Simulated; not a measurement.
# HfNCl (layers cut from the bulk crystal): band edges against the vacuum level, part 2 of 2

Aim: where the band edges of HfNCl (layers cut from the bulk crystal) lie below the vacuum, level by level.

Density functionals and G0W0, plane waves, PAW, Coulomb interaction cut off across the vacuum. Known limits of the many-body steps: not at the basis limit; coarse mesh for a sheet; no spin-orbit coupling.

So far. Step 5 (PBE0, 6×6×1 mesh): The gap stands +1.74 eV against PBE. Step 6 (G0W0@PBE, 115 bands, 6×6×1 mesh): The gap on the mesh goes from 2.37 eV to 3.99 eV, a correction of +1.62 eV. Between the two edge states, bare exchange in place of the xc potential would open the gap by 7.53 eV, and correlation takes back 5.90 eV.

### 7. G0W0@PBE, 256 bands, 6×6×1 mesh

Level of this step: G0W0 on PBE, plane waves, PAW; PAW set soft_1.

Bands and screening cutoff are moved together, since each hides the error of the other.

File input.yaml:

```yaml
crystal:
  lattice:
    - [3.5745666342, 0.0, 0.0]
    - [-1.7872833171, 3.0956655128, 0.0]
    - [0.0, 0.0, 35.7]
  atoms:
    - { symbol: Cl, position: [0.6085988833, 0.3914011167, 0.4126051116] }
    - { symbol: Hf, position: [0.9419322167, 0.0580677833, 0.4633982481] }
    - { symbol: "N", position: [0.27526555, 0.72473445, 0.4759285467] }
    - { symbol: "N", position: [0.9419322167, 0.0580677833, 0.5240714533] }
    - { symbol: Hf, position: [0.27526555, 0.72473445, 0.5366017519] }
    - { symbol: Cl, position: [0.6085988833, 0.3914011167, 0.5873948884] }
  periodic: [true, true, false]
kpoints:
  mp_grid: { grid: [6, 6, 1] }
hamiltonian:
  xc: pbe
  pseudopotentials: { kind: paw, paw: { folder: soft_1 } }
scf:
  occupations: { method: fixed }
gw:
  n_empty_bands: 218
  ecut_chi: 39.0
  qp_bands: [v2, c2]
  qp_kpoints: band_edges
  screening: { model: contour_deformation }
```

Launch:

```sh
dft run input.yaml --threads 4 --pin off --max-ram 17510MiB --backend cpu --events-out ev --progress --plain --runs-dir out
```

Numbers of over 12 decimals in the logs are rounded to 6 here.

Output:

```text
[...]
Crystal: 6 atoms, lattice volume = 395.044 Å³
Basis set: ecut = 420 eV, 7613 PW (Γ)
Bands: 46, of which v1, the nominal top of the filled ones, is band 38 counted from 1 (37 counted from 0)
Symmetry: 12 space group operations
[...]
k-points: 7 of 36
[...]
1    40     -3.0185   -11.4412    -4.1696   -16.9657  0.8014    -1.6358    -1.6637  root
[...]
6    37     -7.9924   -21.6172     3.3893   -17.9082  0.7703    -8.3138    -8.3122  root
     6    38     -6.8753   -22.3422     3.3239   -18.9496  0.7808    -6.9441    -6.9440  root
     6    39     -4.3360   -11.7482    -3.2941   -16.2631  0.8100    -3.0984    -3.1152  root
     6    40     -3.1445   -11.1111    -4.0117   -16.3974  0.8048    -1.8462    -1.8698  root
[key lines of the parts left out:]
SCF converged after 10 iterations
Free energy (F): -34382.333239 eV
Fermi energy:    -6.706743 eV
```

Run time: 62 s. Hardware: 4 threads of Arm Neoverse V2, shared host; peak memory 1.7 GiB.

This step gave:

```
bands summed                                 : 256
plane waves in the screening matrix          : 211
G0W0 gap on the mesh                         : 3.748 eV
k of the valence top                         : 0, 0, 0
k of the conduction bottom                   : 0.3333, 0.3333, 0
starting gap on the mesh                     : 2.371 eV
least direct G0W0 gap on the computed points : 3.829 eV
```

Against the run with 6×6×1 mesh, 77 empty bands, screening to 19.5 eV, PAW set soft_1 files, the gap moves by −0.24 eV.

### 8. G0W0@PBE, 508 bands, 6×6×1 mesh

Edit input.yaml of step 7 so:

```diff
@@ -20,5 +20,6 @@
   occupations: { method: fixed }
+  convergence: { dr2_threshold: 1.0e-10 }
 gw:
-  n_empty_bands: 218
-  ecut_chi: 39.0
+  n_empty_bands: 470
+  ecut_chi: 65.0
   qp_bands: [v2, c2]
```

Output:

```text
[...]
Crystal: 6 atoms, lattice volume = 395.044 Å³
Basis set: ecut = 420 eV, 7613 PW (Γ)
Bands: 46, of which v1, the nominal top of the filled ones, is band 38 counted from 1 (37 counted from 0)
Symmetry: 12 space group operations
[...]
k-points: 7 of 36
[...]
1    40     -3.0186   -11.4412    -4.4268   -16.9658  0.7962    -1.9032    -1.9210  root
[...]
6    37     -7.9924   -21.6172     3.1828   -17.9081  0.7634    -8.5231    -8.5186  root
     6    38     -6.8752   -22.3422     3.0980   -18.9495  0.7730    -7.1709    -7.1698  root
     6    39     -4.3359   -11.7482    -3.5112   -16.2631  0.8048    -3.3214    -3.3323  root
     6    40     -3.1445   -11.1111    -4.2444   -16.3975  0.7998    -2.0869    -2.1025  root
[key lines of the parts left out:]
SCF converged after 13 iterations
Free energy (F): -34382.333239 eV
Fermi energy:    -6.706746 eV
```

Elapsed: 3.4 min, on 4 threads; peak memory 3.3 GiB.

Numbers from this step:

- bands summed: 508
- plane waves in the screening matrix: 497
- G0W0 gap on the mesh: 3.735 eV
- k of the valence top: 0, 0, 0
- k of the conduction bottom: 0.3333, 0.3333, 0
- starting gap on the mesh: 2.371 eV
- least direct G0W0 gap on the computed points: 3.838 eV

Against the run with 6×6×1 mesh, 218 empty bands, screening to 39 eV, PAW set soft_1 files, the gap moves by −0.013 eV.

### 9. G0W0@PBE, 901 bands, 6×6×1 mesh

Edit input.yaml of step 8 so:

```diff
@@ -20,6 +20,5 @@
   occupations: { method: fixed }
-  convergence: { dr2_threshold: 1.0e-10 }
 gw:
-  n_empty_bands: 470
-  ecut_chi: 65.0
+  n_empty_bands: 863
+  ecut_chi: 97.5
   qp_bands: [v2, c2]
```

Output:

```text
[...]
Crystal: 6 atoms, lattice volume = 395.044 Å³
Basis set: ecut = 420 eV, 7613 PW (Γ)
Bands: 46, of which v1, the nominal top of the filled ones, is band 38 counted from 1 (37 counted from 0)
Symmetry: 12 space group operations
[...]
k-points: 7 of 36
[...]
1    40     -3.0185   -11.4412    -4.5818   -16.9657  0.7937    -2.0631    -2.0759  root
[...]
6    37     -7.9924   -21.6172     2.9811   -17.9082  0.7594    -8.7293    -8.7203  root
     6    38     -6.8753   -22.3422     2.8589   -18.9496  0.7688    -7.4126    -7.4090  root
     6    39     -4.3360   -11.7482    -3.6705   -16.2631  0.8020    -3.4840    -3.4916  root
     6    40     -3.1445   -11.1111    -4.3916   -16.3974  0.7972    -2.2384    -2.2497  root
[key lines of the parts left out:]
SCF converged after 10 iterations
Free energy (F): -34382.333239 eV
Fermi energy:    -6.706743 eV
```

The job ended after 15 min (4 threads; peak memory 7.2 GiB; 60 min of CPU time).

This step gave:

* bands summed: 901
* plane waves in the screening matrix: 831
* G0W0 gap on the mesh: 3.800 eV
* k of the valence top: 0, 0, 0
* k of the conduction bottom: 0.3333, 0.3333, 0
* starting gap on the mesh: 2.371 eV
* least direct G0W0 gap on the computed points: 3.917 eV

Against the run with 6×6×1 mesh, 470 empty bands, screening to 65 eV, PAW set soft_1 files, the gap moves by +0.06 eV.

### 10. Edges on one scale

Energies in eV below the vacuum level of the top face. Times are wall times on 4 threads of Arm Neoverse V2, shared host, good to a factor of about two.

```
              level   mesh  ionisation potential  electron affinity  difference     time
                PBE  6×6×1                  6.71               4.34        2.37    5.5 s
             r2SCAN  9×9×1                  6.97               4.31        2.66     14 s
              HSE06  6×6×1                  7.44               4.06        3.38  1.9 min
               PBE0  6×6×1                  7.81               3.71        4.11    2 min
G0W0@PBE, 115 bands  6×6×1                  6.84               2.85        3.99     29 s
G0W0@PBE, 256 bands  6×6×1                  6.86               3.12        3.75     62 s
G0W0@PBE, 508 bands  6×6×1                  7.07               3.33        3.74  3.4 min
G0W0@PBE, 901 bands  6×6×1                  7.29               3.49        3.80   15 min
```

### 11. Outcome

```json
{
 "PBE": "IP 6.71 eV, EA 4.34 eV",
 "r2SCAN": "IP 6.97 eV, EA 4.31 eV",
 "HSE06": "IP 7.44 eV, EA 4.06 eV",
 "PBE0": "IP 7.81 eV, EA 3.71 eV",
 "G0W0@PBE, 901 bands (short of the band limit)": "IP 7.29 eV, EA 3.49 eV",
 "estimated G0W0 limit": "IP 7.58 eV, EA 3.70 eV",
 "known limits": "not at the basis limit; coarse mesh for a sheet; no spin-orbit coupling"
}
```

From 115 to 901 bands the ionisation potential grows by +0.45 eV while the gap changes by −0.19 eV. A line in one over the bands estimates limits of 7.58 eV and 3.70 eV; the pair below gives 7.28 eV for the first, so the estimate is still climbing and is likely low. Against PBE, G0W0 at that limit moves the valence edge by −0.87 eV and the conduction edge by +0.64 eV. Absolute G0W0 levels, the valence edge above all, usually converge more slowly with bands than the gap, and all values hold for this one mesh. The mesh in the plane is coarse for a sheet; gap and any exciton binding can still move on denser ones. The many-body steps are scalar-relativistic: spin-orbit coupling is not in them.

[Paths, hosts, dates, memory and timing lines, banners, echoed tables and standing remarks are left out of the program output.]

[Logs are printed without paths, hosts, clocks, repeated set-up lines and the standing remarks that a program may print on its own settings, such as how far it seeks lower states.]

[Runs of the session that timed out or met a known fault of the program may be left out.]

[Cells called generated may have been cut or substituted from an entry of the Crystallography Open Database or the Materials Project.]

[Hosts, paths, dates, database ids (printed as entryN), source tags and the programs' standing remarks are cut or masked in the printed files.]
